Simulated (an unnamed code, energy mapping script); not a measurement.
# GdAg2: exchange couplings from total energies

How strongly do the moments of GdAg2 couple under LDA+U (7.2 eV)? The plan is to run several orders and fit a Heisenberg model.

Method: LDA with U = 7.2 eV on Gd f, ortho-atomic projectors, SCF threshold 1e-09 eV, cutoff 250 eV; plane waves, U on orthogonalised atomic orbitals unless named otherwise, collinear spin, no spin–orbit coupling, in the unnamed code.

Most raw output is cut from this account.

**1. Set-up**

It takes space group I4/mmm (No. 139, tetragonal). Conventional cell: a = 3.743 Å, b = 3.743 Å, c = 9.352 Å, α = 90.00°, β = 90.00°, γ = 90.00°. Nearest to Gd lie 10 Ag at 3.06 to 3.10 Å. Nearest to Ag lie 5 Ag at 3.01 to 3.24 Å and 5 Gd at 3.06 to 3.10 Å. Farther neighbours are not listed.

Structure file:

```cif
data_structure
_symmetry_space_group_name_H-M 'P 1'
_symmetry_Int_Tables_number 1
_cell_length_a 5.3731
_cell_length_b 5.3731
_cell_length_c 5.3731
_cell_angle_alpha 139.232
_cell_angle_beta 139.232
_cell_angle_gamma 59.021
_cell_volume 65.51
loop_
_atom_site_label
_atom_site_type_symbol
_atom_site_fract_x
_atom_site_fract_y
_atom_site_fract_z
_atom_site_occupancy
Gd1 Gd 0.00000 0.00000 0.00000 1
Ag2 Ag 0.32700 0.32700 0.00000 1
Ag3 Ag 0.67300 0.67300 0.00000 1
```

The U corrects the self-interaction that lets semilocal functionals spread d and f electrons too far. Its value here is typed, not computed. Settings are also changed on purpose: SCF threshold 1e-09 eV, cutoff 250 eV.

**2. One set of occupation matrices for all orders**

A corrected shell can settle in several orbital fillings. One parallel run, with an occupation width a fifth wider than the orders use, therefore is to supply the occupation matrices. All orders start from them.

input.yaml

```yaml
crystal:
  lattice:
    - [-1.8715, 1.8715, 4.676]
    - [1.8715, -1.8715, 4.676]
    - [1.8715, 1.8715, -4.676]
  atoms:
    - { symbol: Gd, position: [0.0, 0.0, 0.0], spin: 7.0 }
    - { symbol: Ag, position: [0.327, 0.327, 0.0] }
    - { symbol: Ag, position: [0.673, 0.673, 0.0] }
magnetization:
  spin_polarized: true
kpoints:
  mp_grid: { grid: [14, 14, 14] }
hamiltonian:
  xc: lda
  hubbard:
    sites: [{ species: Gd, l: f, u_eff: 7.2 }]
    projectors: ortho-atomic
scf:
  occupations: { method: fermi_dirac, width: 0.12 }
  convergence: { dr2_threshold: 1.0e-09 }
output:
  eigenvalues: true
basis:
  ecutwfc: 250.0
```

The run is started by

```
$ dft run input.yaml --threads 4 --pin off --max-ram 8192MiB --backend cpu --events-out ev --progress --plain --runs-dir out
```

It took 12 s on 4 threads of Arm Neoverse V2, shared host; peak memory 0.8 GiB; 44 s of CPU time.

Residual by cycle:

cycle, log10 residual and a bar from the least value:
```
        1        1.5 ##############################
        2        0.6 ############################
        3       -0.5 #########################
        4       -0.9 ########################
        5       -1.3 #######################
        6       -2.7 ###################
        7       -4.2 ################
        8       -4.2 ################
        9       -5.7 ############
       10       -7.4 ########
       11       -9.3 ###
       12      -10.4
```

The run finished with changed settings (dr2 = 1e-09 and ecut = 250); it serves as a test.

**3. Order 1: parallel, cell A of 6 atoms**

Each cell gets its own parallel run on the same mesh, so that most of the mesh error cancels in the differences.

input.yaml

```yaml
crystal:
  lattice:
    - [3.743, 0.0, 0.0]
    - [-1.8715, 1.8715, 4.676]
    - [0.0, -7.486, 0.0]
  atoms:
    - { symbol: Gd, position: [0.0, 0.0, 0.5], spin: 7.0 }
    - { symbol: Gd, position: [0.0, 0.0, 0.0], spin: 7.0 }
    - { symbol: Ag, position: [0.327, 0.654, 0.6635] }
    - { symbol: Ag, position: [0.327, 0.654, 0.1635] }
    - { symbol: Ag, position: [0.673, 0.346, 0.8365] }
    - { symbol: Ag, position: [0.673, 0.346, 0.3365] }
magnetization:
  spin_polarized: true
kpoints:
  mp_grid: { grid: [11, 11, 6] }
hamiltonian:
  xc: lda
  hubbard:
    sites:
      - { species: Gd, l: f, u_eff: 7.2 }
      - { site: 0, l: f, u_eff: 7.2, starting_ns: [{ spin: up, occupation_matrix: gd1_major }, { spin: down, occupation_matrix: gd1_minor }] }
      - { site: 1, l: f, u_eff: 7.2, starting_ns: [{ spin: up, occupation_matrix: gd1_major }, { spin: down, occupation_matrix: gd1_minor }] }
    projectors: ortho-atomic
    occupation_matrices:
      gd1_major:
        matrix:
          - [0.996, 0.0, 0.0, 0.0, 0.0, 0.0, 0.0]
          - [0.0, 0.996, 0.0, 0.0, 0.0, 0.0, 0.0]
          - [0.0, 0.0, 0.996, 0.0, 0.0, 0.0, 0.0]
          - [0.0, 0.0, 0.0, 0.996, 0.0, 0.0, 0.0]
          - [0.0, 0.0, 0.0, 0.0, 0.996, 0.0, 0.0]
          - [0.0, 0.0, 0.0, 0.0, 0.0, 0.996, 0.0]
          - [0.0, 0.0, 0.0, 0.0, 0.0, 0.0, 0.996]
      gd1_minor:
        matrix:
          - [0.003, 0.0, 0.0, 0.0, 0.0, 0.0, 0.0]
          - [0.0, 0.003, 0.0, 0.0, 0.0, 0.001, 0.0]
          - [0.0, 0.0, 0.003, 0.0, 0.0, 0.0, -0.001]
          - [0.0, 0.0, 0.0, 0.002, 0.0, 0.0, 0.0]
          - [0.0, 0.0, 0.0, 0.0, 0.004, 0.0, 0.0]
          - [0.0, 0.001, 0.0, 0.0, 0.0, 0.003, 0.0]
          - [0.0, 0.0, -0.001, 0.0, 0.0, 0.0, 0.003]
scf:
  occupations: { method: fermi_dirac, width: 0.1 }
  convergence: { dr2_threshold: 1.0e-09 }
output:
  eigenvalues: true
basis:
  ecutwfc: 250.0
```

Run time: 35 s. Hardware: 4 threads; peak memory 1.7 GiB; 2.3 min of CPU time.

The run ends ferromagnetic.

**4. Run 2 (compensated +−; cell A, 6 atoms)**

This order reverses 2 of the 4 neighbours at 3.74 Å, 4 of the 4 neighbours at 5.29 Å and 4 of the 8 neighbours at 5.37 Å, counted for an average magnetic atom.

Changes to input.yaml since step 3:

```diff
@@ -7,3 +7,3 @@
     - { symbol: Gd, position: [0.0, 0.0, 0.5], spin: 7.0 }
-    - { symbol: Gd, position: [0.0, 0.0, 0.0], spin: 7.0 }
+    - { symbol: Gd, position: [0.0, 0.0, 0.0], spin: -7.0 }
     - { symbol: Ag, position: [0.327, 0.654, 0.6635] }
@@ -22,3 +22,3 @@
       - { site: 0, l: f, u_eff: 7.2, starting_ns: [{ spin: up, occupation_matrix: gd1_major }, { spin: down, occupation_matrix: gd1_minor }] }
-      - { site: 1, l: f, u_eff: 7.2, starting_ns: [{ spin: up, occupation_matrix: gd1_major }, { spin: down, occupation_matrix: gd1_minor }] }
+      - { site: 1, l: f, u_eff: 7.2, starting_ns: [{ spin: up, occupation_matrix: gd1_minor }, { spin: down, occupation_matrix: gd1_major }] }
     projectors: ortho-atomic
```

Elapsed: 18 s, on 4 threads; peak memory 1.5 GiB; 71 s of CPU time.

The run ends antiferromagnetic, 2.68 meV a magnetic atom below the parallel order of its cell (energies taken at zero occupation width, not the printed F).

**5. Parallel start in cell B (6 atoms)**

The parallel order again, as the reference for this cell.

This run holds the same structure in another cell (a 3.743 → 5.293 Å, b 5.373 → 5.293 Å, c 7.486 → 5.373 Å, α 110.4 → 90.0°, β 90.0 → 119.5°, γ 110.4 → 90.0°).

Changes to input.yaml since step 4:

```diff
@@ -2,12 +2,12 @@
   lattice:
-    - [3.743, 0.0, 0.0]
-    - [-1.8715, 1.8715, 4.676]
-    - [0.0, -7.486, 0.0]
+    - [-3.743, 3.743, 0.0]
+    - [3.743, 3.743, 0.0]
+    - [1.8715, -1.8715, -4.676]
   atoms:
-    - { symbol: Gd, position: [0.0, 0.0, 0.5], spin: 7.0 }
-    - { symbol: Gd, position: [0.0, 0.0, 0.0], spin: -7.0 }
-    - { symbol: Ag, position: [0.327, 0.654, 0.6635] }
-    - { symbol: Ag, position: [0.327, 0.654, 0.1635] }
-    - { symbol: Ag, position: [0.673, 0.346, 0.8365] }
-    - { symbol: Ag, position: [0.673, 0.346, 0.3365] }
+    - { symbol: Gd, position: [0.0, 0.0, 0.0], spin: 7.0 }
+    - { symbol: Gd, position: [0.5, 0.5, 0.0], spin: 7.0 }
+    - { symbol: Ag, position: [0.673, 0.0, 0.346] }
+    - { symbol: Ag, position: [0.173, 0.5, 0.346] }
+    - { symbol: Ag, position: [0.327, 0.0, 0.654] }
+    - { symbol: Ag, position: [0.827, 0.5, 0.654] }
 magnetization:
@@ -15,3 +15,3 @@
 kpoints:
-  mp_grid: { grid: [11, 11, 6] }
+  mp_grid: { grid: [9, 7, 9] }
 hamiltonian:
@@ -22,3 +22,3 @@
       - { site: 0, l: f, u_eff: 7.2, starting_ns: [{ spin: up, occupation_matrix: gd1_major }, { spin: down, occupation_matrix: gd1_minor }] }
-      - { site: 1, l: f, u_eff: 7.2, starting_ns: [{ spin: up, occupation_matrix: gd1_minor }, { spin: down, occupation_matrix: gd1_major }] }
+      - { site: 1, l: f, u_eff: 7.2, starting_ns: [{ spin: up, occupation_matrix: gd1_major }, { spin: down, occupation_matrix: gd1_minor }] }
     projectors: ortho-atomic
```

Elapsed: 18 s, on 4 threads; peak memory 1 GiB; 70 s of CPU time.

The run ends ferromagnetic. For each magnetic atom its energy differs from the parallel run of the first cell by -6.85 meV, an error that one common reference would have brought in.

**6. Compensated +− start in cell B (6 atoms)**

This order reverses 4 of the 4 neighbours at 3.74 Å, 0 of the 4 neighbours at 5.29 Å and 4 of the 8 neighbours at 5.37 Å, counted for an average magnetic atom.

Changes to input.yaml since step 5:

```diff
@@ -7,3 +7,3 @@
     - { symbol: Gd, position: [0.0, 0.0, 0.0], spin: 7.0 }
-    - { symbol: Gd, position: [0.5, 0.5, 0.0], spin: 7.0 }
+    - { symbol: Gd, position: [0.5, 0.5, 0.0], spin: -7.0 }
     - { symbol: Ag, position: [0.673, 0.0, 0.346] }
@@ -22,3 +22,3 @@
       - { site: 0, l: f, u_eff: 7.2, starting_ns: [{ spin: up, occupation_matrix: gd1_major }, { spin: down, occupation_matrix: gd1_minor }] }
-      - { site: 1, l: f, u_eff: 7.2, starting_ns: [{ spin: up, occupation_matrix: gd1_major }, { spin: down, occupation_matrix: gd1_minor }] }
+      - { site: 1, l: f, u_eff: 7.2, starting_ns: [{ spin: up, occupation_matrix: gd1_minor }, { spin: down, occupation_matrix: gd1_major }] }
     projectors: ortho-atomic
```

Wall time 9.4 s (4 threads); peak memory 0.94 GiB; 36 s of CPU time.

The run ends antiferromagnetic, 5.38 meV a magnetic atom below the parallel order of its cell (energies taken at zero occupation width, not the printed F).

**7. Order 5: parallel, cell C of 6 atoms**

This run holds the same structure in another cell (a 5.293 → 3.743 Å, b 5.293 → 3.743 Å, c 5.373 → 9.352 Å, β 119.5 → 90.0°).

Changes to input.yaml since step 6:

```diff
@@ -2,12 +2,12 @@
   lattice:
-    - [-3.743, 3.743, 0.0]
-    - [3.743, 3.743, 0.0]
-    - [1.8715, -1.8715, -4.676]
+    - [0.0, -3.743, 0.0]
+    - [-3.743, 0.0, 0.0]
+    - [0.0, 0.0, -9.352]
   atoms:
+    - { symbol: Gd, position: [0.5, 0.5, 0.5], spin: 7.0 }
     - { symbol: Gd, position: [0.0, 0.0, 0.0], spin: 7.0 }
-    - { symbol: Gd, position: [0.5, 0.5, 0.0], spin: -7.0 }
-    - { symbol: Ag, position: [0.673, 0.0, 0.346] }
-    - { symbol: Ag, position: [0.173, 0.5, 0.346] }
-    - { symbol: Ag, position: [0.327, 0.0, 0.654] }
-    - { symbol: Ag, position: [0.827, 0.5, 0.654] }
+    - { symbol: Ag, position: [0.5, 0.5, 0.173] }
+    - { symbol: Ag, position: [0.0, 0.0, 0.673] }
+    - { symbol: Ag, position: [0.5, 0.5, 0.827] }
+    - { symbol: Ag, position: [0.0, 0.0, 0.327] }
 magnetization:
@@ -15,3 +15,3 @@
 kpoints:
-  mp_grid: { grid: [9, 7, 9] }
+  mp_grid: { grid: [10, 10, 4] }
 hamiltonian:
@@ -22,3 +22,3 @@
       - { site: 0, l: f, u_eff: 7.2, starting_ns: [{ spin: up, occupation_matrix: gd1_major }, { spin: down, occupation_matrix: gd1_minor }] }
-      - { site: 1, l: f, u_eff: 7.2, starting_ns: [{ spin: up, occupation_matrix: gd1_minor }, { spin: down, occupation_matrix: gd1_major }] }
+      - { site: 1, l: f, u_eff: 7.2, starting_ns: [{ spin: up, occupation_matrix: gd1_major }, { spin: down, occupation_matrix: gd1_minor }] }
     projectors: ortho-atomic
```

Wall time 11 s (4 threads); peak memory 0.77 GiB.

The run ends ferromagnetic. For each magnetic atom its energy differs from the parallel run of the first cell by 13.44 meV, an error that one common reference would have brought in.

**8. Order 6: compensated +−, cell C of 6 atoms**

This order reverses 0 of the 4 neighbours at 3.74 Å, 0 of the 4 neighbours at 5.29 Å and 8 of the 8 neighbours at 5.37 Å, counted for an average magnetic atom.

Changes to input.yaml since step 7:

```diff
@@ -7,3 +7,3 @@
     - { symbol: Gd, position: [0.5, 0.5, 0.5], spin: 7.0 }
-    - { symbol: Gd, position: [0.0, 0.0, 0.0], spin: 7.0 }
+    - { symbol: Gd, position: [0.0, 0.0, 0.0], spin: -7.0 }
     - { symbol: Ag, position: [0.5, 0.5, 0.173] }
@@ -22,3 +22,3 @@
       - { site: 0, l: f, u_eff: 7.2, starting_ns: [{ spin: up, occupation_matrix: gd1_major }, { spin: down, occupation_matrix: gd1_minor }] }
-      - { site: 1, l: f, u_eff: 7.2, starting_ns: [{ spin: up, occupation_matrix: gd1_major }, { spin: down, occupation_matrix: gd1_minor }] }
+      - { site: 1, l: f, u_eff: 7.2, starting_ns: [{ spin: up, occupation_matrix: gd1_minor }, { spin: down, occupation_matrix: gd1_major }] }
     projectors: ortho-atomic
```

Run time: 5.9 s. Hardware: 4 threads; peak memory 0.74 GiB.

The run ends antiferromagnetic, 1.28 meV a magnetic atom above the parallel order of its cell (energies taken at zero occupation width, not the printed F).

**9. Order 7: parallel, cell D of 9 atoms**

A new cell needs its own zero of energy.

input.yaml

```yaml
crystal:
  lattice:
    - [0.0, -3.743, 0.0]
    - [-5.6145, -1.8715, 4.676]
    - [-5.6145, -1.8715, -4.676]
  atoms:
    - { symbol: Gd, position: [0.333333333, 0.666666667, 0.666666667], spin: 7.0 }
    - { symbol: Gd, position: [0.666666667, 0.333333333, 0.333333333], spin: 7.0 }
    - { symbol: Gd, position: [0.0, 0.0, 0.0], spin: 7.0 }
    - { symbol: Ag, position: [0.333333333, 0.993666667, 0.339666667] }
    - { symbol: Ag, position: [0.666666667, 0.660333333, 0.006333333] }
    - { symbol: Ag, position: [0.0, 0.327, 0.673] }
    - { symbol: Ag, position: [0.333333333, 0.339666667, 0.993666667] }
    - { symbol: Ag, position: [0.666666667, 0.006333333, 0.660333333] }
    - { symbol: Ag, position: [0.0, 0.673, 0.327] }
magnetization:
  spin_polarized: true
kpoints:
  mp_grid: { grid: [11, 11, 11] }
hamiltonian:
  xc: lda
  hubbard:
    sites:
      - { species: Gd, l: f, u_eff: 7.2 }
      - { site: 0, l: f, u_eff: 7.2, starting_ns: [{ spin: up, occupation_matrix: gd1_major }, { spin: down, occupation_matrix: gd1_minor }] }
      - { site: 1, l: f, u_eff: 7.2, starting_ns: [{ spin: up, occupation_matrix: gd1_major }, { spin: down, occupation_matrix: gd1_minor }] }
      - { site: 2, l: f, u_eff: 7.2, starting_ns: [{ spin: up, occupation_matrix: gd1_major }, { spin: down, occupation_matrix: gd1_minor }] }
    projectors: ortho-atomic
    occupation_matrices:
      gd1_major:
        matrix:
          - [0.996, 0.0, 0.0, 0.0, 0.0, 0.0, 0.0]
          - [0.0, 0.996, 0.0, 0.0, 0.0, 0.0, 0.0]
          - [0.0, 0.0, 0.996, 0.0, 0.0, 0.0, 0.0]
          - [0.0, 0.0, 0.0, 0.996, 0.0, 0.0, 0.0]
          - [0.0, 0.0, 0.0, 0.0, 0.996, 0.0, 0.0]
          - [0.0, 0.0, 0.0, 0.0, 0.0, 0.996, 0.0]
          - [0.0, 0.0, 0.0, 0.0, 0.0, 0.0, 0.996]
      gd1_minor:
        matrix:
          - [0.003, 0.0, 0.0, 0.0, 0.0, 0.0, 0.0]
          - [0.0, 0.003, 0.0, 0.0, 0.0, 0.001, 0.0]
          - [0.0, 0.0, 0.003, 0.0, 0.0, 0.0, -0.001]
          - [0.0, 0.0, 0.0, 0.002, 0.0, 0.0, 0.0]
          - [0.0, 0.0, 0.0, 0.0, 0.004, 0.0, 0.0]
          - [0.0, 0.001, 0.0, 0.0, 0.0, 0.003, 0.0]
          - [0.0, 0.0, -0.001, 0.0, 0.0, 0.0, 0.003]
scf:
  occupations: { method: fermi_dirac, width: 0.1 }
  convergence: { dr2_threshold: 1.0e-09 }
output:
  eigenvalues: true
basis:
  ecutwfc: 250.0
```

Wall time 1.7 min (4 threads); peak memory 3.4 GiB.

The run ends ferromagnetic. For each magnetic atom its energy differs from the parallel run of the first cell by -0.43 meV, an error that one common reference would have brought in.

(Continued in part 2 of 2.)

[Logs and program files are shortened in this print: banners, set-up blocks, solver, clock and traceback lines can be left out without a mark of their own.]

[Logs are printed without paths, hosts, clocks, repeated set-up lines and the standing remarks that a program may print on its own settings, such as how far it seeks lower states.]

[Hosts, paths, dates, database ids (printed as entryN), source tags and the programs' standing remarks are cut or masked in the printed files.]

[Where a cell is said to come from a database of computed structures, the database is the Materials Project.]
